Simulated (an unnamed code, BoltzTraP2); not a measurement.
# CdCl2: band edges, effective masses and transport, part 2 of 4

Aim: where do the bands of CdCl2 have their extrema, how heavy are electrons and holes, and what Seebeck coefficient follows?

unnamed code; DFT PBEsol, scalar-relativistic, plane waves, PAW.

So far, gap on the ground-state mesh (eV): step 2 (a first look on a coarse mesh) 2.84; step 3 (relaxing cell and atoms, k-mesh 6×6×6, smearing width 0.02 eV) 3.11.

### Step 4. Tighter thresholds

The runs that follow take small differences, which need a base closer to rest than an ordinary relaxation gives.

Contents of input.yaml:

```yaml
crystal:
  lattice:
    - [3.9902947787, -0.002859373, -0.0195596733]
    - [0.0035021331, 3.9903162105, -0.0114642654]
    - [0.0120201178, 0.00726766, 5.6208276368]
  atoms:
    - { symbol: Cd, position: [0.8282732749, 0.1625796891, 0.9931442163] }
    - { symbol: Cl, position: [0.3293972968, 0.1626202369, 0.2519952288] }
    - { symbol: Cl, position: [0.8282214283, 0.661939074, 0.7342795549] }
kpoints:
  mp_grid: { grid: [6, 6, 6] }
hamiltonian:
  xc: pbesol
scf:
  occupations: { method: fixed }
output:
  forces: true
  stress: true
  eigenvalues: true
relax:
  adjacent_minimum: "off"
  f_tol: 0.001
  max_steps: 60
  cell: { stress_tol: 0.01 }
```

Launch:

```sh
$ dft run input.yaml --threads 2 --pin off --max-ram 5120MiB --backend cpu --events-out ev --progress --plain --runs-dir out
```

Numbers of over 12 decimals in the logs are rounded to 6 here.

Output:

```text
[...]
Crystal: 3 atoms, lattice volume = 89.499 Å³
Basis set: ecut = 420 eV, 1741 PW (Γ), exchange–correlation on 54×54×80 points (8 copies of the dense FFT grid, shifted against one another)
Bands: 21, of which v1, the nominal top of the filled ones, is band 17 counted from 1 (16 counted from 0)
Symmetry: 1 space group operations
[...]
k-points: 112 of 216 (time reversal used)
[...]
--- Relaxed structure (4 steps of the walk, 4 accepted, 1 SCFs on fresh bases) ---
[...]
cell:  # Å, volume = 89.9119 Å³
    - [3.986399, -0.00295299, -0.012338]
    - [0.00340174, 3.986370, -0.00733839]
    - [0.022367, 0.013169, 5.657847]
  atoms:
    - { symbol: Cd, position: [0.828692, 0.162346, 0.993140] }
    - { symbol: Cl, position: [0.328368, 0.162261, 0.250733] }
    - { symbol: Cl, position: [0.828832, 0.662532, 0.735545] }
[key lines of the parts left out:]
SCF converged after 5 iterations
Free energy (F): -10308.686904 eV
Fermi energy:    1.893547 eV
P = ⅓ Tr σ = 0.0034 GPa (0.034 kbar)
```

Run time: 40 s. Hardware: 2 threads of Intel Xeon Platinum 8259CL at 2.50GHz (Skylake/Cascade Lake), shared host; peak memory 0.56 GiB.

The steps of the relaxation:

```
step  energy less that of the first step (eV)  largest force component (eV/Å)  pressure (GPa)  volume (Å³)
   1                                   0.0000                          0.0008            0.00        89.50
   2                                   0.0000                          0.0009            0.00        89.53
   3                                   0.0000                          0.0005            0.00        89.86
   4                                   0.0000                          0.0006            0.00        89.91
  5*                                   0.0000                          0.0006            0.00        89.91
```

Relaxation steps marked * repeat the geometry before them on a plane-wave basis chosen anew for their cell, so energy and pressure can jump there.

| cell as run | before | after | change |
| --- | --- | --- | --- |
| a (Å) | 3.990 | 3.986 | -0.1 % |
| b (Å) | 3.990 | 3.986 | -0.1 % |
| c (Å) | 5.621 | 5.658 | +0.7 % |
| α (°) | 90.09 | 89.97 | -0.1 % |
| β (°) | 90.16 | 89.95 | -0.2 % |
| volume (Å³/atom) | 29.83 | 29.97 | +0.5 % |

Final coordinates:

```xyz
3
Lattice="3.9864 -0.0030 -0.0123 0.0034 3.9864 -0.0073 0.0224 0.0132 5.6578" Properties=species:S:1:pos:R:3 pbc="T T T"
Cd    3.3263    0.6578    5.6076
Cl    1.3152    0.6492    1.4134
Cl    3.3228    2.6483    4.1465
```

This step gave:

| Item | Value |
| --- | --- |
| pressure | 0.003383 GPa |
| volume per atom | 29.97 Å³ |
| gap on the ground-state mesh | 3.123 eV |
| direct gap on the ground-state mesh | 3.123 eV |

The cell grew by 0.5 % in volume. First to last step the energy falls by 0.000 eV, across changes of basis; the largest move, 0.008 Å, is that of Cl2.

### Step 5. Bands over the whole zone

Transport needs the bands over the whole zone. They are solved at fixed density on 10×10×6 points, with empty bands.

Contents of input.yaml:

```yaml
crystal:
  lattice:
    - [3.9863989715, -0.002952994, -0.0123379732]
    - [0.0034017409, 3.9863703628, -0.0073383875]
    - [0.0223665664, 0.0131692292, 5.6578467645]
  atoms:
    - { symbol: Cd, position: [0.8286922307, 0.1623457531, 0.9931400278] }
    - { symbol: Cl, position: [0.3283676878, 0.1622613062, 0.2507335] }
    - { symbol: Cl, position: [0.8288320815, 0.6625319407, 0.7355454722] }
kpoints:
  mp_grid: { grid: [6, 6, 6] }
  band_path:
    path:
      - [[0.0, 0.0, 0.0], [0.5, 0.0, 0.0]]
      - [[0.0, 0.5, 0.0], [0.0, 0.0, 0.0], [0.0, 0.0, 0.5]]
      - [[0.5, 0.5, 0.5], [0.0, 0.0, 0.0], [0.0, 0.5, 0.5]]
      - [[0.5, 0.0, 0.5], [0.0, 0.0, 0.0], [0.5, 0.5, 0.0]]
    npoints: 8
hamiltonian:
  xc: pbesol
scf:
  occupations: { method: gaussian, width: 0.01 }
  n_extra_bands: 9
output:
  eigenvalues: true
  boltztrap: { nscf_kmesh: [10, 10, 6] }
checkpoint:
  read: start.run
  write: ck
  compress: false
  write_wavefunctions: false
  write_every: 100000
```

Output:

```text
Warning: checkpoint.read: basis.xc_grid differs: saved 2, current 1 (points along each axis for each point of the dense box; where the key is left out runs that use forces, runs that use the stress, dielectric runs by a finite field, finite-displacement phonons, runs of phonons.displacement_patterns under a GGA or a meta-GGA, phonons by method: dfpt, dielectric runs by the response, runs on support functions, runs on [...]
[...]
Crystal: 3 atoms, lattice volume = 89.912 Å³
Basis set: ecut = 420 eV, 1765 PW (Γ)
Bands: 26, of which v1, the nominal top of the filled ones, is band 17 counted from 1 (16 counted from 0)
Symmetry: 1 space group operations
[...]
k-points: 112 of 216 (time reversal used)
[...]
SCF iter   3: F=-10308.686925 eV  HF=-10308.686925 eV  |F-HF|=4.33e-10  |Δ(HF+E_count)|=  1.73e-10  Δρ=5.00e-7  dr2=1.62e-10  ethr=1.30e-12  ⟨swp⟩=1.0  Hψ=7424  notcnv=0
SCF 1 converged in 3 iterations: F = -10308.686925 eV  dr2 = 1.62e-10
[...]
NSCF: frozen V_eff on 60 k-points
[...]
SCF converged after 3 iterations
Free energy (F): -10308.686925 eV
[...]
Internal energy: -10308.686925 eV  (E = F + TS)
E sigma→0 (E₀):  -10308.686925 eV
Fermi energy:    3.455233 eV
[...]
--- Band table (eV; the first three rows and the last of 112) ---
  k-point 0: bands = [... 13 lower, 0.6813, 1.7897, 1.8934, 1.8935, 5.0169, 7.8668, 10.2515, 11.4912, ... 5 higher]
  k-point 1: bands = [... 13 lower, 0.7230, 1.6107, 1.8442, 1.8443, 5.2917, 7.8883, 10.3577, 11.5503, ... 5 higher]
  k-point 2: bands = [... 13 lower, 0.8191, 1.2722, 1.7331, 1.7332, 5.8712, 7.8560, 10.6666, 11.6807, ... 5 higher]
  k-point 111: bands = [... 13 lower, 0.5179, 0.5180, 0.8172, 1.0702, 8.1373, 9.2099, 9.2102, 11.8660, ... 5 higher]
```

It took 26 s on 2 threads; peak memory 0.61 GiB; 52 s of CPU time.

The electronic bands at the labelled points (eV, zero at the Fermi level of the run; v1 is the highest filled band, c1 the lowest empty one):

| point | v4 | v3 | v2 | v1 | c1 | c2 | c3 |
| --- | --- | --- | --- | --- | --- | --- | --- |
| Γ | -2.77 | -1.67 | -1.56 | -1.56 | 1.56 | 4.41 | 6.80 |
| halfway | -2.58 | -2.24 | -1.97 | -1.63 | 2.58 | 5.40 | 6.39 |
| X | -2.59 | -2.55 | -2.33 | -1.75 | 3.50 | 5.85 | 6.55 |
| jump to Y | -2.59 | -2.55 | -2.33 | -1.75 | 3.50 | 5.85 | 6.55 |
| halfway | -2.58 | -2.24 | -1.97 | -1.63 | 2.58 | 5.40 | 6.39 |
| Γ | -2.77 | -1.67 | -1.56 | -1.56 | 1.56 | 4.41 | 6.80 |
| halfway | -2.69 | -2.02 | -1.66 | -1.66 | 2.12 | 4.43 | 7.03 |
| Z | -2.58 | -2.35 | -1.79 | -1.79 | 2.76 | 4.31 | 7.54 |
| jump to R | -2.94 | -2.94 | -2.64 | -2.38 | 4.68 | 5.75 | 5.75 |
| halfway | -2.88 | -2.50 | -2.01 | -1.96 | 3.49 | 6.03 | 6.16 |
| Γ | -2.77 | -1.67 | -1.56 | -1.56 | 1.56 | 4.41 | 6.80 |
| halfway | -2.52 | -2.37 | -1.81 | -1.69 | 2.75 | 5.47 | 6.35 |
| T | -2.30 | -2.07 | -1.94 | -1.75 | 2.90 | 5.63 | 6.99 |
| jump to U | -2.30 | -2.07 | -1.94 | -1.75 | 2.90 | 5.63 | 6.99 |
| halfway | -2.52 | -2.36 | -1.81 | -1.69 | 2.74 | 5.47 | 6.35 |
| Γ | -2.77 | -1.67 | -1.56 | -1.56 | 1.56 | 4.41 | 6.80 |
| halfway | -3.08 | -2.35 | -2.22 | -1.96 | 3.34 | 5.89 | 5.91 |
| V | -2.80 | -2.80 | -2.78 | -2.19 | 4.14 | 4.70 | 4.70 |

The electronic bands as a text plot (rows in eV, shown from -5.2 to 4.7 only):

```
    4.5 |+           +++++++++      ++++              +++       +
    4.1 |                     ++                              +++
    3.7 |      +                ++                           +
    3.3 |     + ++                                          +
    2.8 |    +    +        +      +       ++++++++++      ++
    2.4 |   +      +     ++        +     +          +
    2.0 | ++        +   +               +            +   +
    1.6 |+           +++            ++++              +++
    1.2 |
    0.8 |
    0.4 |
    0.0 |
   -0.5 |
   -0.9 |
   -1.3 |
   -1.7 |*******************      **************************
   -2.1 |  ****  ****    **   ******    **  *****   **    *******
   -2.5 |  **********    **********     ****** *******      ***
   -2.9 |**          ****   **************          *************
   -3.3 |  **********           ***       **     ***        *****
   -3.7 |                *******            *****
   -4.2 |****      ******         ********          ********
   -4.6 |    **  **            ***        **     ***        **
   -5.0 |      **           ***             *****             ***
         Γ    X|Y     Γ   Z|R         Γ      T|U       Γ        V
```

The path shows a direct gap of 3.12 eV (valence top at Γ, conduction bottom at Γ).

### Step 6. Effective masses

The curvature is taken from levels at small steps around each extremum, in 13 directions and at two step lengths.

input.yaml, the sections that differ from step 5:

```yaml
kpoints:
  mp_grid: { grid: [6, 6, 6] }
output:
  eigenvalues: true
  eigenstates:
    kpoints:
      - [0.0, 0.0, 0.0]
      - [0.005075641, 4.331e-06, 2.8478e-05]
      - [-3.76e-06, 0.005075604, 1.6768e-05]
      - [-1.5709e-05, -9.344e-06, 0.007203794]
      - [0.003586361, 0.003592057, 3.1993e-05]
      - [0.003591679, -0.003585932, 8.281e-06]
      - [0.003577912, -3.544e-06, 0.005113989]
      - [0.003600128, 9.67e-06, -0.005073715]
      [... 98 more points cut here ...]
# crystal, hamiltonian, scf, checkpoint: as in step 5
```

Output:

```text
[...]
Crystal: 3 atoms, lattice volume = 89.912 Å³
Basis set: ecut = 420 eV, 1765 PW (Γ)
Bands: 26, of which v1, the nominal top of the filled ones, is band 17 counted from 1 (16 counted from 0)
Symmetry: 1 space group operations
[...]
k-points: 112 of 216 (time reversal used)
[...]
SCF iter   3: F=-10308.686925 eV  HF=-10308.686925 eV  |F-HF|=4.33e-10  |Δ(HF+E_count)|=  1.73e-10  Δρ=5.00e-7  dr2=1.62e-10  ethr=1.30e-12  ⟨swp⟩=1.0  Hψ=7424  notcnv=0
SCF 1 converged in 3 iterations: F = -10308.686925 eV  dr2 = 1.62e-10
[...]
SCF converged after 3 iterations
Free energy (F): -10308.686925 eV
[...]
Internal energy: -10308.686925 eV  (E = F + TS)
E sigma→0 (E₀):  -10308.686925 eV
Fermi energy:    3.455233 eV
[...]
--- Band table (eV; the first three rows and the last of 112) ---
  k-point 0: bands = [... 13 lower, 0.6813, 1.7897, 1.8934, 1.8935, 5.0169, 7.8668, 10.2515, 11.4912, ... 5 higher]
  k-point 1: bands = [... 13 lower, 0.7230, 1.6107, 1.8442, 1.8443, 5.2917, 7.8883, 10.3577, 11.5503, ... 5 higher]
  k-point 2: bands = [... 13 lower, 0.8191, 1.2722, 1.7331, 1.7332, 5.8712, 7.8560, 10.6666, 11.6807, ... 5 higher]
  k-point 111: bands = [... 13 lower, 0.5179, 0.5180, 0.8172, 1.0702, 8.1373, 9.2099, 9.2102, 11.8660, ... 5 higher]
```

Wall time 14 s (2 threads); peak memory 0.56 GiB; 27 s of CPU time.

This step gave:

- gap: 3.123 eV
- least direct gap at the extrema: 3.123 eV

Principal masses from central differences at 0.008 and 0.03 1/Å; none where several bands meet, where no mass tensor could be fitted or where the gap at the point is too small for a parabola. Band extrema:

```
      band  point  k1  k2  k3  valleys in the zone  degeneracy  E - E_VBM (eV)  direct gap there (eV)  m1 (m_e)  m2 (m_e)  m3 (m_e)  DOS mass of one valley (m_e)  conductivity mass (m_e)  non-parabolicity (1/eV)
conduction      Γ   0   0   0                    1           1           3.123                  3.123     0.389     0.389     0.431                         0.402                    0.402                        -
   valence      Γ   0   0   0                    1           2               0                  3.123         -         -         -                             -                        -                        -
```

Cartesian directions of the cell. Directional masses, by row:

| band | point | branch from the edge | offset from the edge (eV) | m along 100 (m_e) | m along 010 (m_e) | m along 001 (m_e) | m along 110 (m_e) | m along 101 (m_e) | m along 011 (m_e) | m along 111 (m_e) |
| --- | --- | --- | --- | --- | --- | --- | --- | --- | --- | --- |
| conduction | Γ | 1 | 0 | 0.389 | 0.389 | 0.43 | 0.389 | 0.409 | 0.409 | 0.403 |
| valence | Γ | 1 | 0 | 8.27 | 7.68 | 2.5 | 2.04 | 3.75 | 3.62 | 2.18 |
| valence | Γ | 2 | 1.00e-4 | 0.589 | 0.55 | 2.5 | 0.683 | 0.942 | 0.942 | 0.94 |
| valence | Γ | 3 | 0.1039 | 1.63 | 1.63 | 0.645 | 1.64 | 0.889 | 0.895 | 1.03 |

The band alignment (eV, zero at the valence-band maximum):

```
              energy (eV)
conduction Γ         3.12
   valence Γ         0.00
   valence Γ         0.00
   valence Γ        -0.10
```

The refined gap is 3.123 eV, within a few meV of the value on the ground-state mesh.

(Continued in part 3 of 4.)

[Launcher and loader lines and one remark on files are left out of these logs.]

[Logs are printed without paths, hosts, clocks, repeated set-up lines and the standing remarks that a program may print on its own settings, such as how far it seeks lower states.]

[Hosts, paths, dates, database ids (printed as entryN), source tags and the programs' standing remarks are cut or masked in the printed files.]
